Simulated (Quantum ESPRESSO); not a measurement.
# NbC (Fm-3m): coupling and resistivity with EPW, part 5 of 5

Wanted: λ, Tc and ρ(T) of NbC (Fm-3m) from Quantum ESPRESSO and EPW.

Quantum ESPRESSO 7.5; DFT PBE, scalar-relativistic, plane waves, PseudoDojo 0.4.1 norm-conserving pseudopotentials.

So far, coupling constant λ: step 8 (coupling and Tc: fine k 16×16×16, q 8×8×8, width 0.15 eV, window 0.61 eV) 1.24; step 10 (coupling and Tc, input with a fault, fine q mesh 10×10×10, fine mesh 10×10×10) 4.41. Also resistivity at 300 K (μΩ cm): step 9 (resistivity: fine k 20×20×20, q 10×10×10, adaptive width …) 30.6; step 11 (fine q mesh 13×13×13, fine mesh 26×26×26) 20.2; step 12 (fine q mesh 16×16×16, fine mesh 32×32×32) 21.6.

## Step 13: Coupling and Tc: fine k 26×26×26, q 13×13×13, width 0.05 eV, window 0.3 eV

The sum is repeated with other meshes, delta width and window to test it.

a2f-3.in reads:

```
--
 &inputepw
    prefix='x',
    outdir='./tmp',
    dvscf_dir='./save',
    elph=.true.,
    etf_mem=1,
    nbndsub=10,
    bands_skipped='exclude_bands = 1-4',
    use_ws=.true.,
    vme='wannier',
    asr_typ='crystal',
    nk1=9,
    nk2=9,
    nk3=9,
    nq1=3,
    nq2=3,
    nq3=3,
    amass(1)=92.9064,
    amass(2)=12.011,
    epwwrite=.false.,
    epwread=.true.,
    wannierize=.false.,
    nkf1=26,
    nkf2=26,
    nkf3=26,
    nqf1=13,
    nqf2=13,
    nqf3=13,
    mp_mesh_k=.true.,
    ephwrite=.true.,
    eliashberg=.true.,
    liso=.true.,
    limag=.true.,
    tc_linear=.true.,
    tc_linear_solver='lapack',
    fsthick=0.3,
    degaussw=0.05,
    degaussq=0.5,
    nqstep=500,
    muc=0.13,
    wscut=0.3,
    nsiter=500,
    nstemp=7,
    temps=0.5 1.0 2.0 4.0 8.0 16.0 32.0,
 /
```

Launch:

```sh
$ OMP_NUM_THREADS=1 mpirun -n 8 epw.x -nk 8 -in a2f-3.in > a2f-3.out
```

Output:

```text
[the first part of the log is left out]
            Electron smearing (eV) =    0.500000000000000D-01
                 Fermi window (eV) =    0.300000000000000D+00
     Finish writing .ephmat files
     ===================================================================
     Memory usage:  VmHWM =        80Mb
                   VmPeak =       555Mb
     ===================================================================
     Finish writing dos file x.dos
     Finish writing phdos files x.phdos and x.phdos_proj
     ===================================================================
     Solve isotropic Eliashberg equations
     ===================================================================
     Finish reading freq file
                  Fermi level (eV) =     1.8749812569E+01
     DOS(states/spin/eV/Unit Cell) =     4.7388555746E-01
            Electron smearing (eV) =     5.0000000000E-02
                 Fermi window (eV) =     3.0000000000E-01
     Nr irreducible k-points within the Fermi shell =       110 out of       511
           3 bands within the Fermi window
     Finish reading egnv file
     Max nr of q-points =       485
     Finish reading ikmap files
     Start reading .ephmat files
     Finish reading .ephmat files
     a2f file is not found to estimate initial gap: calculating a2f files
     Finish reading a2f file
     Electron-phonon coupling strength =    1.0809185
     Estimated Tc using McMillan expression =  20.4300 K for muc =   0.1300
     Estimated Tc using Allen-Dynes modified McMillan expression =  21.9202 K
     Estimated Tc using SISSO machine learning model =  22.6343 K
     Estimated w_log =  25.8763 meV
     Estimated BCS superconducting gap using McMillan Tc =   3.0985 meV
     WARNING WARNING WARNING
     The code may crash since tempsmax =   32.000 K is larger than McMillan Tc =    20.430 K
     Start: Solving (isotropic) linearized Eliashberg equation with solver = lapack
     For the first Temp.    0.50  K
       Total number of frequency points nsiw(     1) =   1108
       Cutoff frequency wscut =     0.3001
     Superconducting transition temp. Tc is the one which has Max. eigenvalue close to 1
      -----------------------------------------------------------------
             Temp.       Max.         nsiw     wscut    Nr. of iters
             (K)       eigenvalue    (itemp)   (eV)      to Converge
      -----------------------------------------------------------------
             0.50      4.5305617     1108      0.3001        1
             1.00      3.8819454      554      0.3002        1
             2.00      3.2367411      277      0.3005        1
             4.00      2.5965421      139      0.3021        1
             8.00      1.9637628       69      0.3010        1
            16.00      1.3416281       35      0.3075        1
            32.00      0.7461298       17      0.3032        1
      -----------------------------------------------------------------
     Finish: Solving (isotropic) linearized Eliashberg equation
```

Run time: 5.2 min. Hardware: 8 MPI ranks of Arm Neoverse V2, shared host.

Numbers from this step:

| Property | Result |
| --- | --- |
| coupling constant λ | 1.081 |
| log mean phonon energy ħω_log | 25.88 meV |
| density of states at the Fermi level | 0.4739 states/eV a spin and cell |
| Fermi level on the fine mesh | 18.75 eV |

The a2F by phonon energy; read off at these points:

```
phonon energy (meV)     a2F
                0.2       0
                2.3       0
                5.2  2.0e-4
                7.4   0.001
                9.6  0.0038
               12.5  0.0208
               14.6   0.468
               16.8   0.825
               17.5   0.949
               19.7   0.318
               21.8   0.484
               24.0    1.07
               24.7   0.312
               26.9   0.323
               28.3   0.391
               29.1   0.312
               31.9  9.0e-4
               34.1       0
               36.3       0
               39.2       0
               41.3       0
               43.5       0
               46.4       0
               48.5       0
               50.7       0
               53.6       0
               55.8       0
               57.9       0
               60.8       0
               63.0  0.0871
               65.1   0.489
               66.6   0.769
               68.0   0.657
               70.2   0.625
               71.6   0.834
               73.1   0.756
               75.2   0.356
               77.4  0.0968
               80.3  0.0481
               82.5  0.0033
               84.6       0
               87.5       0
               89.7       0
```

λ = 1.08 and ħω_log = 25.9 meV, against 1.24 and 28.3 with fine k 16×16×16, q 8×8×8, width 0.15 eV (-13 % in λ). The eigenvalue passes 1 near 24 K.

## Step 14: Coupling and Tc: fine k 32×32×32, q 16×16×16, width 0.1 eV, window 0.41 eV

The sum is repeated with other meshes, delta width and window to test it.

a2f-4.in, as its differences from a2f-3.in of step 13:

```diff
@@ -23,8 +23,8 @@
     wannierize=.false.,
-    nkf1=26,
-    nkf2=26,
-    nkf3=26,
-    nqf1=13,
-    nqf2=13,
-    nqf3=13,
+    nkf1=32,
+    nkf2=32,
+    nkf3=32,
+    nqf1=16,
+    nqf2=16,
+    nqf3=16,
     mp_mesh_k=.true.,
@@ -36,4 +36,4 @@
     tc_linear_solver='lapack',
-    fsthick=0.3,
-    degaussw=0.05,
+    fsthick=0.41,
+    degaussw=0.1,
     degaussq=0.5,
```

Launch:

```sh
$ OMP_NUM_THREADS=1 mpirun -n 8 epw.x -nk 8 -in a2f-4.in > a2f-4.out
```

Output:

```text
[the first part of the log is left out]
            Electron smearing (eV) =    0.100000000000000D+00
                 Fermi window (eV) =    0.410000000000000D+00
     Finish writing .ephmat files
     ===================================================================
     Memory usage:  VmHWM =        80Mb
                   VmPeak =       556Mb
     ===================================================================
     Finish writing dos file x.dos
     Finish writing phdos files x.phdos and x.phdos_proj
     ===================================================================
     Solve isotropic Eliashberg equations
     ===================================================================
     Finish reading freq file
                  Fermi level (eV) =     1.8769323845E+01
     DOS(states/spin/eV/Unit Cell) =     3.8501409077E-01
            Electron smearing (eV) =     1.0000000000E-01
                 Fermi window (eV) =     4.1000000000E-01
     Nr irreducible k-points within the Fermi shell =       265 out of       897
           5 bands within the Fermi window
     Finish reading egnv file
     Max nr of q-points =      1263
     Finish reading ikmap files
     Start reading .ephmat files
     Finish reading .ephmat files
     a2f file is not found to estimate initial gap: calculating a2f files
     Finish reading a2f file
     Electron-phonon coupling strength =    0.8765936
     Estimated Tc using McMillan expression =  14.5901 K for muc =   0.1300
     Estimated Tc using Allen-Dynes modified McMillan expression =  15.3517 K
     Estimated Tc using SISSO machine learning model =  15.1142 K
     Estimated w_log =  27.0746 meV
     Estimated BCS superconducting gap using McMillan Tc =   2.2128 meV
     WARNING WARNING WARNING
     The code may crash since tempsmax =   32.000 K is larger than McMillan Tc =    14.590 K
     Start: Solving (isotropic) linearized Eliashberg equation with solver = lapack
     For the first Temp.    0.50  K
       Total number of frequency points nsiw(     1) =   1108
       Cutoff frequency wscut =     0.3001
     Superconducting transition temp. Tc is the one which has Max. eigenvalue close to 1
      -----------------------------------------------------------------
             Temp.       Max.         nsiw     wscut    Nr. of iters
             (K)       eigenvalue    (itemp)   (eV)      to Converge
      -----------------------------------------------------------------
             0.50      3.5429600     1108      0.3001        1
             1.00      3.0338134      554      0.3002        1
             2.00      2.5273818      277      0.3005        1
             4.00      2.0249751      139      0.3021        1
             8.00      1.5284399       69      0.3010        1
            16.00      1.0408468       35      0.3075        1
            32.00      0.5742344       17      0.3032        1
      -----------------------------------------------------------------
     Finish: Solving (isotropic) linearized Eliashberg equation
```

Run time: 12 min. Hardware: 8 MPI ranks; 1.6 h of CPU time.

This step gave:

- coupling constant λ: 0.8766
- log mean phonon energy ħω_log: 27.07 meV
- density of states at the Fermi level: 0.3850 states/eV a spin and cell
- Fermi level on the fine mesh: 18.77 eV

The a2F has structure finer than the step of the table below, so its rows give means over 2.5 meV, whole bins alone (the curve runs from 0.181 to 90.0 meV). Peaks (meV: height): 17.56: 0.907, 23.36: 0.819, 28.43: 0.369, 66.09: 0.710, 71.88: 0.676.

The a2F by phonon energy; means over each step:

```
phonon energy (meV)      a2F
                2.5        0
                5.0   4.5e-4
                7.5  0.00183
               10.0  0.00507
               12.5   0.0509
               15.0    0.276
               17.5    0.704
               20.0    0.316
               22.5    0.553
               25.0    0.336
               27.5    0.312
               30.0    0.226
               32.5  0.00534
               35.0        0
               37.5        0
               40.0        0
               42.5        0
               45.0        0
               47.5        0
               50.0        0
               52.5        0
               55.0        0
               57.5        0
               60.0   1.4e-5
               62.5   0.0662
               65.0    0.498
               67.5    0.642
               70.0    0.577
               72.5    0.602
               75.0    0.307
               77.5    0.124
               80.0   0.0525
               82.5  0.00743
               85.0        0
```

Tc lies where the eigenvalue is 1; mu* = 0.13. Eigenvalue against temperature:

```
T (K)  largest eigenvalue of the linearised gap equation
  0.5                                              3.543
    1                                              3.034
    2                                              2.527
    4                                              2.025
    8                                              1.528
   16                                              1.041
   32                                             0.5742
```

λ = 0.877 and ħω_log = 27.1 meV, against 1.08 and 25.9 with fine k 26×26×26, q 13×13×13, width 0.05 eV (-19 % in λ). The eigenvalue passes 1 near 17 K.

## Step 15: Summary of results

| Item | Value |
| --- | --- |
| Wannier functions, band error | 10 functions; 8 meV r.m.s. |
| coupling constant λ, fine k 32×32×32, q 16×16×16, width 0.1 eV, window 0.41 eV | 0.877 |
| ħω_log | 27.1 meV |
| Tc at μ* = 0.13, Allen–Dynes | 15 K |
| resistivity at 300 K, 20×20×20 | 30.6 μΩ cm |
| resistivity at 300 K, 26×26×26 | 20.2 μΩ cm |
| resistivity at 300 K, 32×32×32 | 21.6 μΩ cm |

What this shows: Step 7: No branch goes imaginary on this path. Step 14: The coupling constant from the curve is λ = 0.89; modes below 22.6 meV give half. Step 14: The most distinct maxima of the a2F lie at 17.6, 23.4, 28.4, 66.1 and 71.9 meV, the highest at 17.6 meV. On the finest meshes run, NbC (Fm-3m) has λ = 0.88 and a phonon-limited resistivity of 21.6 μΩ cm at 300 K. The last refinement of the mesh moved the resistivity by 7 %, so it is not converged, and no rank of the meshes against a measured value means much. On the finest mesh the adaptive width still reaches 0.44 eV against a window of 0.32 eV; the window, which cuts off final states, was not widened. N(E_F) runs from 0.39 to 0.47 states/eV a spin over these sums; λ is quoted for fine k 32×32×32, q 16×16×16, width 0.1 eV, and it is not converged. The Eliashberg Tc is interpolated in log T between temperatures a factor of two apart, and its μ* acts up to a cut-off of 0.3 eV, so it weighs less than the same number in Allen and Dynes's formula. Over the sums on sound settings, λ spans 0.877 to 1.24, and the Allen–Dynes Tc 15 to 30 K. Between 150 and 500 K the resistivity rises by a factor of 2.95, against 3.33 for a straight line through the origin; phonon scattering should fall faster than that line on cooling, so the temperature dependence is not converged. The Sommerfeld coefficient follows from γ = (π²/3) k_B² N(E_F)(1 + λ), with twice the density of states a spin that EPW reads on the fine mesh at this width. The q mesh of ph.x (3×3×3), the k mesh and smearing of the ground state (9×9×9) and EPW's coarse k mesh (9×9×9) were not varied. Only scattering by harmonic phonons counts; impurities, grain boundaries and thermal expansion are left out, and μ* is typed.

Computed beside measured:

| quantity | measured | k 16×16×16, 0.15 eV | k 26×26×26, 0.05 eV | k 32×32×32, 0.1 eV | Allen–Dynes | Eliashberg |
| --- | --- | --- | --- | --- | --- | --- |
| Sommerfeld coefficient γ (per mole of NbC) (mJ/(mol K²)) | 3 | 4.08 (+35.9 %) | 4.65 (+55.0 %) | 3.41 (+13.5 %) | - | - |
| superconducting transition temperature (μ* = 0.13) (kelvin) | 11.5 | - | - | - | 15.35 (+33.5 %) | 17.00 (+47.8 %) |

Measured values from arxiv:2006.02321 (2020) and arxiv:2010.14259 (2020).

**Verdict.** For the Sommerfeld coefficient γ, of the levels listed nearest comes k 32×32×32, 0.1 eV (+13.5 %, fair agreement) and farthest k 26×26×26, 0.05 eV (+55.0 %, a clear miss). For the superconducting transition temperature, of the levels listed nearest comes Allen–Dynes (+33.5 %, a clear miss) and farthest Eliashberg (+47.8 %, a clear miss). Limits of convergence are named above.

[The logs of pw.x and epw.x are selected lines.]

[Logs are printed without paths, hosts, clocks, repeated set-up lines and the standing remarks that a program may print on its own settings, such as how far it seeks lower states.]

[Hosts, paths, dates, database ids (printed as entryN), source tags and the programs' standing remarks are cut or masked in the printed files.]
